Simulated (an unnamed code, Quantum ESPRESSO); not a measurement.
**SiC (Moissanite 3C): what goes wrong in a phonon run**

Wanted: the program's answer to mistakes in the inputs for SiC (Moissanite 3C).

Method: DFT PBE, scalar-relativistic, plane waves, SG15 norm-conserving pseudopotentials, in Quantum ESPRESSO 7.5.

## 1. Set-up

The structure is cubic, space group F-43m (No. 216). Conventional cell: a = 4.381 Å, b = 4.381 Å, c = 4.381 Å, α = 90.00°, β = 90.00°, γ = 90.00°. Nearest to Si lie 4 C at 1.90 Å. C has 4 Si at 1.90 Å nearest. Farther neighbours are not listed.

As a file:

```
CELL_PARAMETERS angstrom
-2.19063 0.00000 2.19063
0.00000 2.19063 2.19063
-2.19063 2.19063 0.00000
ATOMIC_POSITIONS crystal
Si 0.00000 0.00000 0.00000
C 0.25000 0.25000 0.25000
```

## 2. Ground state

The response is built on this ground state, so it is converged far tighter than an energy would need. With a gap, occupations are fixed, which also allows the response to an electric field.

scf.in reads:

```
&CONTROL
  calculation = 'scf'
  prefix      = 'x'
  outdir      = './tmp'
  pseudo_dir  = './pseudo'
  tprnfor     = .true.
  tstress     = .true.
/
&SYSTEM
  ibrav       = 2
  celldm(1)   = 8.27937174
  nat         = 2
  ntyp        = 2
  ecutwfc     = 80.0
  occupations = 'fixed'
  nbnd        = 6
/
&ELECTRONS
  conv_thr         = 1.0d-12
  mixing_beta      = 0.7
  electron_maxstep = 100
/
ATOMIC_SPECIES
 Si     28.0850  Si.upf
 C      12.0110  C.upf
ATOMIC_POSITIONS crystal
 Si     0.000000000   0.000000000   0.000000000
 C      0.250000000   0.250000000   0.250000000
K_POINTS automatic
 12 12 12 0 0 0
```

The run is started by

```bash
> OMP_NUM_THREADS=1 mpirun -n 2 pw.x -nk 2 -in scf.in > scf.out
```

What it wrote:

```text
[banners, grids, parts of the stress and lines that vanish by symmetry left out]
Program PWSCF v.7.5
     bravais-lattice index     =            2
     lattice parameter (alat)  =       8.2794  a.u.
[...]
kinetic-energy cutoff     =      80.0000  Ry
     charge density cutoff     =     320.0000  Ry
     scf convergence threshold =      1.0E-12
[...]
Exchange-correlation= PBE
                           (   1   4   3   4   0   0   0)
[...]
24 Sym. Ops. (no inversion) found
[...]
number of k points=    72
[...]
End of self-consistent calculation
[...]
highest occupied, lowest unoccupied level (ev):     9.2526   10.6505
!    total energy              =     -19.31625611 Ry
[...]
convergence has been achieved in  12 iterations
[...]
atom    1 type  1   force =     0.00000000    0.00000000    0.00000000
     atom    2 type  2   force =     0.00000000   -0.00000000    0.00000000
     Total force =     0.000000     Total SCF correction =     0.000000
[...]
total   stress  (Ry/bohr**3)                   (kbar)     P=        0.06
[...]
XML data file, charge density, pseudopotentials, collected wavefunctions

   JOB DONE.
```

Wall time 26 s (2 MPI ranks of Arm Neoverse N1, shared host).

Numbers from this step:

```
volume per atom   : 10.51 Å³
pressure          : 0.006000 GPa
gap on the k-mesh : 1.398 eV
```

The cell stands at 0.0060 GPa, close enough for phonons.

## 3. Linear response at Γ

At q = 0 one unit cell holds all displacements; symmetry groups them into irreducible representations that are solved one by one. The response to a field gives ε∞ and the Born charges, which polar modes need.

ph.in reads:

```
phonons
&INPUTPH
  prefix = 'x'
  outdir = './tmp'
  fildyn = 'g.dyn'
  tr2_ph = 1.0d-18
  epsil  = .true.
/
0.000000000 0.000000000 0.000000000
```

The run is started by

```bash
> OMP_NUM_THREADS=1 mpirun -n 2 ph.x -nk 2 -in ph.in > ph.out
```

What it wrote:

```text
[banners, grids, parts of the stress and lines that vanish by symmetry left out]
[banner, memory and clock lines left out]
Program PHONON v.7.5

     ./tmp/x.save/

     IMPORTANT: XC functional enforced from input :
     Exchange-correlation= PBE
                           (   1   4   3   4   0   0   0)
     Any further DFT definition will be discarded
     Please, verify this is what you really want

     G-vector sticks info

     Reading collected, re-writing distributed wavefunctions in ./tmp/

     Number and degeneracy of irreps per q-point
       N         xq(1)         xq(2)         xq(3)   N irreps
       1   0.000000000   0.000000000   0.000000000       2
        3   3

     Calculation of q =    0.0000000   0.0000000   0.0000000

     phonons

     bravais-lattice index     =            2
     lattice parameter (alat)  =       8.2794  a.u.
     unit-cell volume          =     141.8836 (a.u.)^3
     number of atoms/cell      =            2
     number of atomic types    =            2
     kinetic-energy cut-off    =      80.0000  Ry
     charge density cut-off    =     320.0000  Ry
     convergence threshold     =      1.0E-18
     beta                      =       0.7000
     number of iterations used =            4
     Exchange-correlation= PBE
                           (   1   4   3   4   0   0   0)

     celldm(1)=    8.27937  celldm(2)=    0.00000  celldm(3)=    0.00000
     celldm(4)=    0.00000  celldm(5)=    0.00000  celldm(6)=    0.00000

     crystal axes: (cart. coord. in units of alat)
               a(1) = ( -0.5000  0.0000  0.5000 )
               a(2) = (  0.0000  0.5000  0.5000 )
               a(3) = ( -0.5000  0.5000  0.0000 )

     reciprocal axes: (cart. coord. in units 2 pi/alat)
               b(1) = ( -1.0000 -1.0000  1.0000 )
               b(2) = (  1.0000  1.0000  1.0000 )
               b(3) = ( -1.0000  1.0000 -1.0000 )

     Atoms inside the unit cell:

     Cartesian axes

     site n.  atom      mass           positions (alat units)
        1  Si     28.0850   tau(    1) = (    0.00000    0.00000    0.00000  )
        2  C      12.0110   tau(    2) = (   -0.25000    0.25000    0.25000  )

     Computing dynamical matrix for
                    q = (   0.0000000   0.0000000   0.0000000 )

     25 Sym.Ops. (with q -> -q+G )

     G cutoff =  555.6291  (  13731 G-vectors)     FFT grid: ( 36, 36, 36)
     number of k points=    72
                       cart. coord. in units 2pi/alat
        k(    1) = (   0.0000000   0.0000000   0.0000000), wk =   0.0011574
        k(    2) = (  -0.0833333   0.0833333  -0.0833333), wk =   0.0092593
        k(    3) = (  -0.1666667   0.1666667  -0.1666667), wk =   0.0092593
        [... further k-points left out ...]

     PseudoPot. # 1 for Si read from file:
     ./pseudo/Si.upf
     Pseudo is Norm-conserving, Zval =  4.0
     Using radial grid of  602 points,  4 beta functions with:
                l(1) =   0
                l(2) =   0
                l(3) =   1
                l(4) =   1

     PseudoPot. # 2 for C  read from file:
     ./pseudo/C.upf
     Pseudo is Norm-conserving, Zval =  4.0
     Using radial grid of  602 points,  4 beta functions with:
                l(1) =   0
                l(2) =   0
                l(3) =   1
                l(4) =   1

     Mode symmetry, T_d (-43m)  point group:

     Electric field:
     Dielectric constant
     Born effective charges as d Force / d E

     Atomic displacements:
     There are    2 irreducible representations

     Representation     1      3 modes -  To be done

     Representation     2      3 modes -  To be done

     Alpha used in Ewald sum =   2.8000

     Electric Fields Calculation

      thresh= 1.000E-02 alpha_mix =  0.700 |ddv_scf|^2 =  3.609E-08

      thresh= 1.900E-05 alpha_mix =  0.700 |ddv_scf|^2 =  1.054E-09

      thresh= 3.246E-06 alpha_mix =  0.700 |ddv_scf|^2 =  1.056E-10

      thresh= 1.027E-06 alpha_mix =  0.700 |ddv_scf|^2 =  5.605E-13

      thresh= 7.487E-08 alpha_mix =  0.700 |ddv_scf|^2 =  4.981E-15

      thresh= 7.058E-09 alpha_mix =  0.700 |ddv_scf|^2 =  1.067E-16

      thresh= 1.033E-09 alpha_mix =  0.700 |ddv_scf|^2 =  1.224E-18

      thresh= 1.106E-10 alpha_mix =  0.700 |ddv_scf|^2 =  3.833E-20

     End of electric fields calculation

          Dielectric constant in cartesian axis

          (       6.978443295      -0.000000000      -0.000000000 )
          (      -0.000000000       6.978443295       0.000000000 )
          (      -0.000000000       0.000000000       6.978443295 )

          Effective charges (d Force / dE) in cartesian axis without acoustic sum rule applied (asr)

           atom    1  Si    Mean Z*:        2.71571
      Ex  (        2.71571        0.00000        0.00000 )
      Ey  (        0.00000        2.71571       -0.00000 )
      Ez  (        0.00000       -0.00000        2.71571 )
           atom    2  C     Mean Z*:       -2.71619
      Ex  (       -2.71619       -0.00000       -0.00000 )
      Ey  (       -0.00000       -2.71619        0.00000 )
      Ez  (       -0.00000        0.00000       -2.71619 )

          Effective charges Sum: Mean:       -0.00048
             -0.00048       -0.00000       -0.00000
             -0.00000       -0.00048        0.00000
             -0.00000        0.00000       -0.00048

          Effective charges (d Force / dE) in cartesian axis with asr applied:
           atom    1  Si    Mean Z*:        2.71595
      E*x (        2.71595        0.00000        0.00000 )
      E*y (        0.00000        2.71595       -0.00000 )
      E*z (        0.00000       -0.00000        2.71595 )
           atom    2  C     Mean Z*:       -2.71595
      E*x (       -2.71595       -0.00000       -0.00000 )
      E*y (       -0.00000       -2.71595        0.00000 )
      E*z (       -0.00000        0.00000       -2.71595 )

     Representation #   1 modes #   1   2   3

     Self-consistent Calculation

      thresh= 1.000E-02 alpha_mix =  0.700 |ddv_scf|^2 =  2.381E-07

      thresh= 4.880E-05 alpha_mix =  0.700 |ddv_scf|^2 =  3.503E-09

      thresh= 5.918E-06 alpha_mix =  0.700 |ddv_scf|^2 =  1.265E-10

      thresh= 1.125E-06 alpha_mix =  0.700 |ddv_scf|^2 =  4.098E-14

      thresh= 2.024E-08 alpha_mix =  0.700 |ddv_scf|^2 =  1.327E-15

      thresh= 3.643E-09 alpha_mix =  0.700 |ddv_scf|^2 =  7.149E-18

      thresh= 2.674E-10 alpha_mix =  0.700 |ddv_scf|^2 =  4.103E-19

     End of self-consistent calculation

     Convergence has been achieved

     Representation #   2 modes #   4   5   6

     Self-consistent Calculation

      thresh= 1.000E-02 alpha_mix =  0.700 |ddv_scf|^2 =  1.411E-08

      thresh= 1.188E-05 alpha_mix =  0.700 |ddv_scf|^2 =  7.378E-10

      thresh= 2.716E-06 alpha_mix =  0.700 |ddv_scf|^2 =  5.451E-11

      thresh= 7.383E-07 alpha_mix =  0.700 |ddv_scf|^2 =  2.134E-13

      thresh= 4.619E-08 alpha_mix =  0.700 |ddv_scf|^2 =  5.290E-15

      thresh= 7.273E-09 alpha_mix =  0.700 |ddv_scf|^2 =  5.565E-18

      thresh= 2.359E-10 alpha_mix =  0.700 |ddv_scf|^2 =  5.835E-19

     End of self-consistent calculation

     Convergence has been achieved

     Number of q in the star =    1
     List of q in the star:
          1   0.000000000   0.000000000   0.000000000

          Dielectric constant in cartesian axis

          (       6.978443295      -0.000000000      -0.000000000 )
          (      -0.000000000       6.978443295       0.000000000 )
          (      -0.000000000       0.000000000       6.978443295 )

          Effective charges (d Force / dE) in cartesian axis without acoustic sum rule applied (asr)

           atom    1  Si    Mean Z*:        2.71571
      Ex  (        2.71571        0.00000        0.00000 )
      Ey  (        0.00000        2.71571       -0.00000 )
      Ez  (        0.00000       -0.00000        2.71571 )
           atom    2  C     Mean Z*:       -2.71619
      Ex  (       -2.71619       -0.00000       -0.00000 )
      Ey  (       -0.00000       -2.71619        0.00000 )
      Ez  (       -0.00000        0.00000       -2.71619 )

          Effective charges Sum: Mean:       -0.00048
             -0.00048       -0.00000       -0.00000
             -0.00000       -0.00048        0.00000
             -0.00000        0.00000       -0.00048

          Effective charges (d Force / dE) in cartesian axis with asr applied:
           atom    1  Si    Mean Z*:        2.71595
      E*x (        2.71595        0.00000        0.00000 )
      E*y (        0.00000        2.71595       -0.00000 )
      E*z (        0.00000       -0.00000        2.71595 )
           atom    2  C     Mean Z*:       -2.71595
      E*x (       -2.71595       -0.00000       -0.00000 )
      E*y (       -0.00000       -2.71595        0.00000 )
      E*z (       -0.00000        0.00000       -2.71595 )

     Diagonalizing the dynamical matrix

     q = (    0.000000000   0.000000000   0.000000000 )

 **************************************************************************
     freq (    1) =       1.009265 [THz] =      33.665459 [cm-1]
     freq (    2) =       1.009265 [THz] =      33.665459 [cm-1]
     freq (    3) =       1.009265 [THz] =      33.665459 [cm-1]
     freq (    4) =      23.234923 [THz] =     775.033591 [cm-1]
     freq (    5) =      23.234923 [THz] =     775.033591 [cm-1]
     freq (    6) =      23.234923 [THz] =     775.033591 [cm-1]
 **************************************************************************

     Mode symmetry, T_d (-43m)  point group:

     freq (   1-   3) =         33.7  [cm-1]   --> T_2  G_15 P_4   I+R
     freq (   4-   6) =        775.0  [cm-1]   --> T_2  G_15 P_4   I+R
```

Elapsed: 5.7 min, on 2 MPI ranks.

Read from the output:

* miss of the charge sum rule: 4.80e-4 e
* largest acoustic frequency at the zone centre before the sum rule: 33.67 cm⁻¹
* highest optical zone-centre mode (no LO-TO term): 775.0 cm⁻¹
* lowest optical zone-centre mode: 775.0 cm⁻¹
* mean high-frequency dielectric constant: 6.978
* largest Born charge in size (third of the trace): 2.716 e

Born charge (rows field, columns displacement), before the sum rule (e), principal values of the symmetric part by kind of site:

| atom | atoms with these values | low | middle | high | mean |
| --- | --- | --- | --- | --- | --- |
| Si1 | 1 | 2.72 | 2.72 | 2.72 | 2.72 |
| C2 | 1 | -2.72 | -2.72 | -2.72 | -2.72 |

In full for C2:

```
-2.72  0.00  0.00
 0.00 -2.72  0.00
 0.00  0.00 -2.72
```

High-frequency dielectric tensor:

```
6.98 0.00 0.00
0.00 6.98 0.00
0.00 0.00 6.98
```

The acoustic modes at Γ come out as far as 33.7 cm⁻¹ from zero, where they should vanish, a sizeable error of basis and grid; the Born charges miss their sum rule by 4.8e-4 e, which is good.

## 4. Zone-centre response: ldisp without a mesh

A fault is put into the input on purpose.

It starts from a fresh copy of the ground state of step 2.

ph.in reads:

```
phonons
&INPUTPH
  prefix = 'x'
  outdir = './tmp'
  fildyn = 'b.dyn'
  tr2_ph = 1.0d-18
  epsil  = .true.
  ldisp  = .true.
/
0.000000000 0.000000000 0.000000000
```

What it wrote:

```text
[banner, memory and clock lines left out]
Program PHONON v.7.5

     ./tmp/x.save/

     IMPORTANT: XC functional enforced from input :
     Exchange-correlation= PBE
                           (   1   4   3   4   0   0   0)
     Any further DFT definition will be discarded
     Please, verify this is what you really want

     G-vector sticks info

     Reading collected, re-writing distributed wavefunctions in ./tmp/

 %%%%%%%%%%%%%%%%%%%%%%%%%%%%%%%%%%%%%%%%%%%%%%%%%%%%%%%%%%%%%%%%%%%%%%%%%%%%%%
     Error in routine phq_readin (1):
     nq1, nq2, and nq3 must be greater than 0
 %%%%%%%%%%%%%%%%%%%%%%%%%%%%%%%%%%%%%%%%%%%%%%%%%%%%%%%%%%%%%%%%%%%%%%%%%%%%%%

     stopping ...
[abort message of the MPI launcher left out]
[abort message of the MPI launcher left out]
```

The job ended after 6.9 s (2 MPI ranks).

The program refused the input: “Error in routine phq_readin (1): nq1, nq2, and nq3 must be greater than 0”.

The fault: ldisp without a mesh.

ldisp needs nq1, nq2 and nq3.

## 5. Zone-centre response: no wavevector line

A fault is put into the input on purpose.

It starts from a fresh copy of the ground state of step 2.

ph.in reads:

```
phonons
&INPUTPH
  prefix = 'x'
  outdir = './tmp'
  fildyn = 'b.dyn'
  tr2_ph = 1.0d-18
  epsil  = .true.
/
```

What it wrote:

```text
[banner, memory and clock lines left out]
Program PHONON v.7.5

[abort message of the MPI launcher left out]

 %%%%%%%%%%%%%%%%%%%%%%%%%%%%%%%%%%%%%%%%%%%%%%%%%%%%%%%%%%%%%%%%%%%%%%%%%%%%%%
     Error in routine phq_readin (1):
     reading xq
 %%%%%%%%%%%%%%%%%%%%%%%%%%%%%%%%%%%%%%%%%%%%%%%%%%%%%%%%%%%%%%%%%%%%%%%%%%%%%%

     stopping ...
[abort message of the MPI launcher left out]
```

Elapsed: 1.4 s, on 2 MPI ranks.

The program refused the input: “Error in routine phq_readin (1): reading xq”.

The fault: no wavevector line.

Without ldisp the wavevector has to follow the namelist.

## 6. Results

```
Ldisp without a mesh (ph.x) : refused: Error in routine phq_readin (1): nq1, nq2, and nq3 must be greater than 0
No wavevector line (ph.x)   : refused: Error in routine phq_readin (1): reading xq
```

What this shows: An error message ends the chain for ldisp without a mesh and no wavevector line.

[Host names and launcher messages were left out of these logs when they were recorded.]

[Logs are printed without paths, hosts, clocks, repeated set-up lines and the standing remarks that a program may print on its own settings, such as how far it seeks lower states.]

[Hosts, paths, dates, database ids (printed as entryN), source tags and the programs' standing remarks are cut or masked in the printed files.]
